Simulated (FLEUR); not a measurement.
# MnRh: two couplings from three orders, and a test

Can a spin model with two couplings foretell the energy of a further order of MnRh?

Program: FLEUR MaX-R8.1. Level of theory: PBE; all-electron FLAPW, Dirac cores, scalar-relativistic bands. Results are calculated unless marked as measured.

## Step 1: The starting structure

It takes space group Pm-3m (No. 221, cubic). Conventional cell: a = 3.044 Å, b = 3.044 Å, c = 3.044 Å, α = 90.00°, β = 90.00°, γ = 90.00°. Mn has 8 Rh at 2.64 Å nearest. Nearest to Rh lie 8 Mn at 2.64 Å. Farther neighbours are not listed.

## Step 2: The parallel order

All energies count from this run.

inpgen writes inp.xml from crystal.txt; cutoffs, mixing, functional, smearing and local orbitals are then set in the file. The k list default-1 (kpts.xml, not shown) is a Γ-centred 10×10×10 mesh; where the ranks do not divide the number of points, some are split in two of half the weight.

inp.xml reads:

```
<?xml version="1.0" encoding="UTF-8" standalone="no"?>
<fleurInput fleurInputVersion="0.39">
   <comment>
      MnRh
   </comment>
   <calculationSetup>
      <cutoffs Kmax="3.6" Gmax="10.8" GmaxXC="10.8" numbands="0"/>
      <scfLoop itmax="90" minDistance="0.00002" maxIterBroyd="15" imix="Anderson" alpha="0.05" precondParam="0.0" spinf="2.0" sdNocoIR="T"/>
      <coreElectrons ctail="T" frcor="F" kcrel="0" coretail_lmax="0"/>
      <xcFunctional name="pbe" relativisticCorrections="F"/>
      <magnetism jspins="2"/>
      <soc l_soc="F" theta="0.0" phi="0.0" spav="F"/>
      <expertModes spex="0" secvar="F"/>
      <geometryOptimization l_f="F" forcealpha="1.0" forcemix="BFGS" epsdisp="0.00001" epsforce="0.00001"/>
      <ldaU l_linMix="F" mixParam="0.05" spinf="1.0"/>
   </calculationSetup>
   <cell>
      <bzIntegration valenceElectrons="30.0" mode="hist" fermiSmearingEnergy="0.00110248">
         <kPointListSelection listName="default-1"/>
         <xi:include xmlns:xi="http://www.w3.org/2001/XInclude" href="kpts.xml"> </xi:include>
      </bzIntegration>
      <xi:include xmlns:xi="http://www.w3.org/2001/XInclude" href="sym.xml"> </xi:include>
      <bulkLattice scale="1.0">
         <bravaisMatrix>
            <row-1>    5.7523263232824000     0.0000000000000000     0.0000000000000000</row-1>
            <row-2>    0.0000000000000000     5.7523263232824000     0.0000000000000000</row-2>
            <row-3>    0.0000000000000000     0.0000000000000000     5.7523263232824000</row-3>
         </bravaisMatrix>
      </bulkLattice>
   </cell>
   <atomSpecies>
      <species name="Manganese 3.500" element="Mn" atomicNumber="25">
         <mtSphere radius="2.43" gridPoints="803" logIncrement="0.015"/>
         <atomicCutoffs lmax="10" lnonsphr="8"/>
         <electronConfig flipSpins="F">
            <coreConfig>(1s1/2) (2s1/2) (2p1/2) (2p3/2)</coreConfig>
            <valenceConfig>(3s1/2) (3p1/2) (3p3/2) (4s1/2) (3d3/2) (3d5/2)</valenceConfig>
            <stateOccupation state="(3d3/2)" spinUp="1.25" spinDown="0.75"/>
            <stateOccupation state="(3d5/2)" spinUp="3.0" spinDown="0.0"/>
         </electronConfig>
         <energyParameters s="4" p="4" d="3" f="4"/>
         <lo type="SCLO" l="0" n="3" eDeriv="0"/>
         <lo type="SCLO" l="1" n="3" eDeriv="0"/>
      </species>
      <species name="Rhodium (Rh)" element="Rh" atomicNumber="45">
         <mtSphere radius="2.43" gridPoints="803" logIncrement="0.016"/>
         <atomicCutoffs lmax="10" lnonsphr="8"/>
         <electronConfig flipSpins="F">
            <coreConfig>(1s1/2) (2s1/2) (2p1/2) (2p3/2) (3s1/2) (3p1/2) (3p3/2) (4s1/2) (3d3/2) (3d5/2)</coreConfig>
            <valenceConfig>(4p1/2) (4p3/2) (5s1/2) (4d3/2) (4d5/2)</valenceConfig>
            <stateOccupation state="(5s1/2)" spinUp="0.500000" spinDown="0.500000"/>
            <stateOccupation state="(4d3/2)" spinUp="1.600000" spinDown="1.600000"/>
            <stateOccupation state="(4d5/2)" spinUp="2.400000" spinDown="2.400000"/>
         </electronConfig>
         <energyParameters s="5" p="5" d="4" f="4"/>
         <lo type="SCLO" l="1" n="4" eDeriv="0"/>
      </species>
   </atomSpecies>
   <atomGroups>
      <atomGroup species="Manganese 3.500">
         <relPos label="                   1">.0000000000 .0000000000 .0000000000</relPos>
         <force calculate="T" relaxXYZ="TTT"/>
      </atomGroup>
      <atomGroup species="Rhodium (Rh)">
         <relPos label="                   2">1.000/2.000 1.000/2.000 1.000/2.000</relPos>
         <force calculate="T" relaxXYZ="TTT"/>
      </atomGroup>
   </atomGroups>
   <output dos="F" band="F" slice="F">
      <bandDOS minEnergy="-.5*Htr" maxEnergy="0.5*Htr" sigma="0.015" storeEVData="T"/>
      <plotting iplot="0" polar="F">
         <plot TwoD="T" vec1="  1.0  0.0  0.0" vec2="  0.0  1.0  0.0" vec3="  0.0  0.0  1.0" zero="  0.0  0.0  0.0" file="plot"/>
      </plotting>
      <moessbauerParams electricFieldGradient="F" isomerShift="F" coreHyperfine="F" valenceHyperfine="F"/>
   </output>
</fleurInput>
```

crystal.txt reads:

```
MnRh
&input film=F cartesian=F /
3.04400000000  0.00000000000  0.00000000000
0.00000000000  3.04400000000  0.00000000000
0.00000000000  0.00000000000  3.04400000000
1.8897261246
1.0 1.0 1.0

2
25 0.00000000000  0.00000000000  0.00000000000 : 3.500
45 0.50000000000  0.50000000000  0.50000000000

&kpt div1=10 div2=10 div3=10 gamma=T /
```

On the command line:

```
$ OMP_NUM_THREADS=1 inpgen -f crystal.txt > inpgen.log  # inp.xml is then edited as shown
$ OMP_NUM_THREADS=1 mpirun -n 4 fleur_MPI > fleur.log
```

Log:

```text
Welcome to FLEUR        (www.flapw.de)
      MaX-Release 8.1          (www.max-centre.eu)

 ========== k-point set info ==========
 Selected k-point list: default-1
 k-point list type: mesh
 10 x 10 x 10
 Number of k points: 56

 [... set-up left out ...]
 Iteration:     1   Distance:      26.53548082 me/bohr^3
 Iteration:     2   Distance:      14.62806144 me/bohr^3
 Iteration:     3   Distance:       9.22483137 me/bohr^3
 Iteration:     4   Distance:       8.43357552 me/bohr^3
 Iteration:     5   Distance:       7.95506136 me/bohr^3
[...]
<sumOfEigenvalues value="    -3525.3929057991">
               <coreElectrons value="-3508.6787954079"/>
               <valenceElectrons value="-16.7141103912"/>
            </sumOfEigenvalues>
         [... left out ...]
            <freeEnergy value="-5943.9371219841"/>
            <extrapolationTo0K value="-5943.9370532752"/>
         </totalEnergy>
         <densityConvergence units="me/bohr^3">
            <chargeDensity spin="1" distance="0.0000029611"/>
            <chargeDensity spin="2" distance="0.0000170173"/>
            <overallChargeDensity distance="0.0000179807"/>
            <spinDensity distance="0.0000165351"/>
         </densityConvergence>
      </iteration>
```

Elapsed: 12 s, on 4 MPI ranks of Intel Xeon 6975P-C (Granite Rapids), shared host; peak memory 0.26 GiB; 49 s of CPU time.

Spin moment in the muffin-tin sphere by atom:

```
atom  spin moment in the muffin-tin sphere (μB)
 Mn1                                       3.54
 Rh2                                       0.55
```

Numbers from this step:

| Quantity | Value |
| --- | --- |
| free energy | -161742.7688 eV |
| program's band gap on this mesh (in a metal only a level spacing) | 0 eV |
| magnetization | 4.117 μB |
| final state | ferromagnetic |

After 24 cycles the largest moment stands at 3.54 μB.

## Step 3: The orders used for the fit

The other orders were run with the same settings, on meshes that hold the same points. Free energies are divided by the number of Mn atoms; q is in fractions of the reciprocal vectors of the first run's cell.

```
                order  atoms      mesh  free energy (eV)     eV per Mn  largest moment (μB)
                  F +      2  10×10×10      -161742.7688  -161742.7688                 3.54
AF q=(1/2,1/2,1/2) +-      4   5×10×10      -323485.3745  -161742.6873                 3.63
  AF q=(0,1/2,1/2) +-      4   10×5×10      -323485.5028  -161742.7514                 3.66
```

## Step 4: Counting neighbours

With E = −Σ J e_i·e_j over ordered pairs of unit vectors, turning a neighbour from parallel to opposed costs 2J a Mn atom. So an order lies 2 Σ n J over the parallel one, n being the opposed neighbours in each shell.

```
shell  distance (Å)  neighbours  opposed in AF q=(1/2,1/2,1/2) +-  opposed in AF q=(0,1/2,1/2) +-  opposed in AF q=(0,0,1/2) +-
   J1          3.04           6                                 6                               4                             2
   J2          4.30          12                                 0                               8                             8
   J3          5.27           8                                 8                               0                             8
```

Only J1 and J2 are kept.

## Step 5: Solving

```
2 × 6 × J1 = +81.6 meV    (AF q=(1/2,1/2,1/2) +-)
2 × 4 × J1 + 2 × 8 × J2 = +17.5 meV    (AF q=(0,1/2,1/2) +-)
J1 = +6.80 meV
J2 = -2.31 meV
```

## Step 6: The test

The couplings now give the orders that were left out:

```
2 × 2 × (+6.80) + 2 × 8 × (-2.31) = -9.8 meV    (AF q=(0,0,1/2) +-)
```

The runs themselves:

```
            order  atoms     mesh  free energy (eV)     eV per Mn  largest moment (μB)  over the parallel order (meV)  foretold (meV)
AF q=(0,0,1/2) +-      4  10×10×5      -323485.3301  -161742.6650                 3.65                         +103.8            -9.8
```

## Step 7: What came out

```
J1 (Mn–Mn at 3.04 Å)                : 6.8 meV
J2 (Mn–Mn at 4.30 Å)                : -2.31 meV
largest miss on the orders left out : 114 meV
```

What this shows: The model misses the order left out by 114 meV, 109 % of the largest distance from the parallel order, so it fails: these couplings alone don't describe the crystal. The largest moments of the orders differ by 3.4 % of the greatest. Shells that were dropped are folded into the couplings or show in the miss.

[Logs and program files are shortened in this print: banners, set-up blocks, solver, clock and traceback lines can be left out without a mark of their own.]

[Logs are printed without paths, hosts, clocks, repeated set-up lines and the standing remarks that a program may print on its own settings, such as how far it seeks lower states.]

[Hosts, paths, dates, database ids (printed as entryN), source tags and the programs' standing remarks are cut or masked in the printed files.]

[Where a cell is said to come from a database of computed structures, the database is the Materials Project.]
